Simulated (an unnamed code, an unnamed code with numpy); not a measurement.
# SiO2: deformation potentials from strained cells, part 2 of 2

Wanted: volume and shear deformation potentials of SiO2, with elastic constants from the same runs. The cell was relaxed beforehand at this level; its volume lies 1.7 % under that of the starting entry.

unnamed code; DFT PBEsol, scalar-relativistic, plane waves, PAW; PAW set soft_1.

So far. Step 5 (Strained cell: uniform, -0.5 %): The pressure is 1.11 GPa.

## (7) Strained cell: along x, -0.5 %

The opposite sign, so that central differences cancel the even orders.

The cell differs from the one that the last finished run ended in (α 131.4 → 131.9°, γ 70.9 → 70.6°; other edges change by under 0.2 %).

input.yaml

```yaml
crystal:
  lattice:
    - [-2.8098597126, 2.8239796106, 5.621435399]
    - [2.8098597126, -2.8239796106, 5.621435399]
    - [2.8098597126, 2.8239796106, -5.621435399]
  atoms:
    - { symbol: Si, position: [0.375, 0.9860332057, 0.1110332057] }
    - { symbol: Si, position: [0.7360332057, 0.125, 0.1110332057] }
    - { symbol: Si, position: [0.0139667943, 0.625, 0.8889667943] }
    - { symbol: Si, position: [0.875, 0.2639667943, 0.8889667943] }
    - { symbol: O, position: [0.7169627811, 0.2830372189, 0.0] }
    - { symbol: O, position: [0.2830372189, 0.7169627811, 0.0] }
    - { symbol: O, position: [0.8657456301, 0.3657456301, 0.5] }
    - { symbol: O, position: [0.8842543699, 0.8842543699, 0.0] }
    - { symbol: O, position: [0.1157456301, 0.1157456301, 0.0] }
    - { symbol: O, position: [0.0330372189, 0.5330372189, 0.0660744378] }
    - { symbol: O, position: [0.4669627811, 0.9669627811, 0.9339255622] }
    - { symbol: O, position: [0.6342543699, 0.1342543699, 0.5] }
kpoints:
  mp_grid: { grid: [4, 4, 4] }
hamiltonian:
  xc: pbesol
  pseudopotentials: { kind: paw, paw: { folder: soft_1 }, xc_functional: pbe }
scf:
  occupations: { method: gaussian, width: 0.01 }
  n_extra_bands: 11
output:
  forces: true
  stress: true
  eigenvalues: true
  eigenstates: { kpoints: [[0.0, 0.0, 0.0], [0.0, 0.0, 0.0]] }
  write_potential: true
  volumetric_format: npy
basis:
  ecutwfc: 600.0
relax:
  adjacent_minimum: "off"
  f_tol: 0.002
  max_steps: 30
```

The run is started by

```console
> dft run input.yaml --threads 4 --pin off --max-ram 16384MiB --backend cpu --events-out ev --progress --plain --runs-dir out
```

Numbers of over 12 decimals in the logs are rounded to 6 here.

Log:

```text
[...]
Crystal: 12 atoms, lattice volume = 178.424 Å³
Basis set: ecut = 600 eV, 5935 PW (Γ), exchange–correlation on 120×120×120 points (8 copies of the dense FFT grid, shifted against one another)
Bands: 43, of which v1, the nominal top of the filled ones, is band 32 counted from 1 (31 counted from 0)
Symmetry: 4 space group operations
[...]
- { symbol: O, position: [0.715795, 0.283870, -0.000261243] }
    - { symbol: O, position: [0.284131, 0.716056, 0.000261243] }
    - { symbol: O, position: [0.865505, 0.365505, 0.5] }
    - { symbol: O, position: [0.884495, 0.884495, 0] }
    - { symbol: O, position: [0.115323, 0.115323, 0] }
    - { symbol: O, position: [0.034205, 0.533944, 0.068076] }
    - { symbol: O, position: [0.465869, 0.966130, 0.931924] }
    - { symbol: O, position: [0.634677, 0.134677, 0.500000] }
[key lines of the parts left out:]
SCF converged after 5 iterations
Free energy (F): -6984.894589 eV
Fermi energy:    3.827215 eV
P = ⅓ Tr σ = 0.2605 GPa (2.605 kbar)
```

Run time: 25 s. Hardware: 4 threads of Arm Neoverse V2, shared host; peak memory 0.75 GiB.

The steps of the relaxation:

```
step  energy less that of the first step (eV)  largest force component (eV/Å)
   1                                   0.0000                          0.1710
   2                                  -0.0013                          0.0970
   3                                  -0.0021                          0.0108
   4                                  -0.0021                          0.0011
```

The run keeps the 4 symmetry operations that it works with, so distortions that break them were not tested.

Final coordinates:

```
Si O
1.0
    -2.80986    2.82398    5.62144
     2.80986   -2.82398    5.62144
     2.80986    2.82398   -5.62144
Si O
4 8
Direct
  0.37500 0.98555 0.11055
  0.73482 0.12500 0.10982
  0.01518 0.62500 0.89018
  0.87500 0.26445 0.88945
  0.71579 0.28387 0.99974
  0.28413 0.71606 0.00026
  0.86550 0.36550 0.50000
  0.88450 0.88450 0.00000
  0.11532 0.11532 0.00000
  0.03421 0.53394 0.06808
  0.46587 0.96613 0.93192
  0.63468 0.13468 0.50000
```

From the run's Fermi level; bands 1 to 32 are filled. Levels at the listed points:

```
k1  k2  k3  band 30 (eV)  band 31 (eV)  band 32 (eV)  band 33 (eV)  band 34 (eV)  band 35 (eV)
 0   0   0        -3.149        -2.707        -2.445         2.445         4.815         4.888
 0   0   0        -3.149        -2.707        -2.445         2.445         4.815         4.888
```

First to last step the energy falls by 0.002 eV; the largest move, 0.008 Å, is that of O10 and 3 other atoms alike.

## (8) Strained cell: along z, +0.5 %

A stretch along z gives the potentials and stresses for that axis.

The cell differs from the one that the last finished run ended in (a 6.890 → 6.919 Å, b 6.890 → 6.919 Å, c 6.890 → 6.919 Å, β 131.6 → 131.8°).

input.yaml, as its differences from that of step 7:

```diff
@@ -2,5 +2,5 @@
   lattice:
-    - [-2.8098597126, 2.8239796106, 5.621435399]
-    - [2.8098597126, -2.8239796106, 5.621435399]
-    - [2.8098597126, 2.8239796106, -5.621435399]
+    - [-2.8239796106, 2.8239796106, 5.649542576]
+    - [2.8239796106, -2.8239796106, 5.649542576]
+    - [2.8239796106, 2.8239796106, -5.649542576]
   atoms:
```

Log:

```text
[...]
Crystal: 12 atoms, lattice volume = 180.217 Å³
Basis set: ecut = 600 eV, 6031 PW (Γ), exchange–correlation on 120×120×120 points (8 copies of the dense FFT grid, shifted against one another)
Bands: 43, of which v1, the nominal top of the filled ones, is band 32 counted from 1 (31 counted from 0)
Symmetry: 8 space group operations
[...]
- { symbol: O, position: [0.717820, 0.282180, 0.0] }
    - { symbol: O, position: [0.282180, 0.717820, 0.0] }
    - { symbol: O, position: [0.865795, 0.365795, 0.500000] }
    - { symbol: O, position: [0.884205, 0.884205, 0] }
    - { symbol: O, position: [0.115795, 0.115795, 0] }
    - { symbol: O, position: [0.032180, 0.532180, 0.064359] }
    - { symbol: O, position: [0.467820, 0.967820, 0.935641] }
    - { symbol: O, position: [0.634205, 0.134205, 0.500000] }
[key lines of the parts left out:]
SCF converged after 4 iterations
Free energy (F): -6984.892116 eV
Fermi energy:    3.716336 eV
P = ⅓ Tr σ = -0.5657 GPa (-5.657 kbar)
```

It took 25 s on 4 threads; peak memory 0.7 GiB.

From the run's Fermi level; bands 1 to 32 are filled. Levels at the listed points:

```
k1  k2  k3  band 30 (eV)  band 31 (eV)  band 32 (eV)  band 33 (eV)  band 34 (eV)  band 35 (eV)
 0   0   0        -3.118        -2.689        -2.437         2.437         4.796         4.859
 0   0   0        -3.118        -2.689        -2.437         2.437         4.796         4.859
```

## (9) Strained cell: along z, -0.5 %

The same strain reversed: the difference of the two runs gives the linear term.

The cell differs from the one that the last finished run ended in (a 6.919 → 6.873 Å, b 6.919 → 6.873 Å, c 6.919 → 6.873 Å, α 131.8 → 131.5°, β 131.8 → 131.5°, γ 70.5 → 71.1°).

input.yaml, as its differences from that of step 8:

```diff
@@ -2,5 +2,5 @@
   lattice:
-    - [-2.8239796106, 2.8239796106, 5.649542576]
-    - [2.8239796106, -2.8239796106, 5.649542576]
-    - [2.8239796106, 2.8239796106, -5.649542576]
+    - [-2.8239796106, 2.8239796106, 5.5933282221]
+    - [2.8239796106, -2.8239796106, 5.5933282221]
+    - [2.8239796106, 2.8239796106, -5.5933282221]
   atoms:
```

Log:

```text
[...]
Crystal: 12 atoms, lattice volume = 178.424 Å³
Basis set: ecut = 600 eV, 5919 PW (Γ), exchange–correlation on 120×120×120 points (8 copies of the dense FFT grid, shifted against one another)
Bands: 43, of which v1, the nominal top of the filled ones, is band 32 counted from 1 (31 counted from 0)
Symmetry: 8 space group operations
[...]
- { symbol: O, position: [0.716109, 0.283891, 0.0] }
    - { symbol: O, position: [0.283891, 0.716109, 0.0] }
    - { symbol: O, position: [0.865697, 0.365697, 0.500000] }
    - { symbol: O, position: [0.884303, 0.884303, 0] }
    - { symbol: O, position: [0.115697, 0.115697, 0] }
    - { symbol: O, position: [0.033891, 0.533891, 0.067783] }
    - { symbol: O, position: [0.466109, 0.966109, 0.932217] }
    - { symbol: O, position: [0.634303, 0.134303, 0.5] }
[key lines of the parts left out:]
SCF converged after 5 iterations
Free energy (F): -6984.892098 eV
Fermi energy:    3.835807 eV
P = ⅓ Tr σ = 0.5762 GPa (5.762 kbar)
```

It took 21 s on 4 threads; peak memory 0.7 GiB; 80 s of CPU time.

From the run's Fermi level; bands 1 to 32 are filled. Levels at the listed points:

```
k1  k2  k3  band 30 (eV)  band 31 (eV)  band 32 (eV)  band 33 (eV)  band 34 (eV)  band 35 (eV)
 0   0   0        -3.169        -2.716        -2.454         2.454         4.781         4.873
 0   0   0        -3.169        -2.716        -2.454         2.454         4.781         4.873
```

## (10) Deformation potentials

Levels of different cells share no zero. Differences between bands need none; single edges are taken against the potential at the nuclei.

This step: DFT PBEsol, scalar-relativistic, plane waves, PAW; PAW set soft_1 (unnamed code with numpy post-processing).

This step gave:

* modulus for uniform scaling (Voigt): 72.8 GPa
* conduction volume potential: -2.183 eV, from the electrostatic potential at the nuclei
* valence volume potential: -1.208 eV, from the electrostatic potential at the nuclei
* longitudinal constants: 102.9, 102.9, 280.9 GPa, along x, y and z of the run's Cartesian frame, ions relaxed
* effective acoustic potentials: 3.46, 1.24 eV, electrons and holes, as the scattering model takes them: the volume part, with a shear part where a uniaxial potential or b and d were obtained; below cubic symmetry the r.m.s. over the strain directions that were run, each counted once
* bulk modulus: 59.4 GPa
* volume deformation potential of the gap: -0.975 eV, dE_gap/dlnV
* pressure coefficient of the gap: 2.7 meV/GPa

Central differences at +-0.005; hydro per unit volume strain; mean over a degenerate set; potential at the nuclei: smooth potential under a Gaussian of 0.2 Å, mean over atoms; neither reference gives absolute potentials. Deformation, by row:

```
strain        band  point  kx (Å⁻¹)  ky (Å⁻¹)  kz (Å⁻¹)  dE/d(strain), from the electrostatic potential at the nuclei (eV)  the same from the deepest semicore band (eV)  lowest branch less the mean (eV)  highest branch less the mean (eV)
 hydro  conduction      Γ         0         0         0                                                             -2.183                                             -                                 -                                  -
 hydro     valence      Γ         0         0         0                                                             -1.208                                             -                                 -                                  -
    xx  conduction      Γ         0         0         0                                                              -0.88                                             -                                 -                                  -
    xx     valence      Γ         0         0         0                                                             -1.136                                             -                                 -                                  -
    zz  conduction      Γ         0         0         0                                                             -4.807                                             -                                 -                                  -
    zz     valence      Γ         0         0         0                                                             -1.334                                             -                                 -                                  -
```

One per cent more volume, by uniform scaling, moves the gap of 4.89 eV by -10 meV.

## (11) Outcome

| Item | Value |
| --- | --- |
| modulus for uniform scaling (Voigt) | 72.8 GPa |
| conduction volume potential | -2.183 eV, from the electrostatic potential at the nuclei |
| valence volume potential | -1.208 eV, from the electrostatic potential at the nuclei |
| longitudinal constants | 102.9, 102.9, 280.9 GPa, along x, y and z of the run's Cartesian frame, ions relaxed |
| effective acoustic potentials | 3.46, 1.24 eV, electrons and holes, as the scattering model takes them: the volume part, with a shear part where a uniaxial potential or b and d were obtained; below cubic symmetry the r.m.s. over the strain directions that were run, each counted once |
| bulk modulus | 59.4 GPa |
| volume deformation potential of the gap | -0.975 eV, dE_gap/dlnV |
| pressure coefficient of the gap | 2.7 meV/GPa |

The gap changes by -0.97 eV per unit of uniform volume strain, and by 3 meV per GPa of hydrostatic pressure. Uniform shrinking of the cell opens the gap. Pressure strains the axes unevenly, the soft one most, so the pressure coefficient follows from the strain along each axis and is not the volume potential over the bulk modulus. Differences between bands need no reference. Shifts of a single edge depend on the reference, and the one used here is not absolute. A zone-centre mode is imaginary: this structure is unstable and would distort. The PAW files were made for PBE, whichever functional acts on the valence electrons. Below cubic symmetry pressure strains the axes unequally, so the pressure coefficient is built from the potentials along the axes and differs from −a/B.

[Launcher and loader lines and one remark on files are left out of these logs.]

[Logs are printed without paths, hosts, clocks, repeated set-up lines and the standing remarks that a program may print on its own settings, such as how far it seeks lower states.]

[Hosts, paths, dates, database ids (printed as entryN), source tags and the programs' standing remarks are cut or masked in the printed files.]
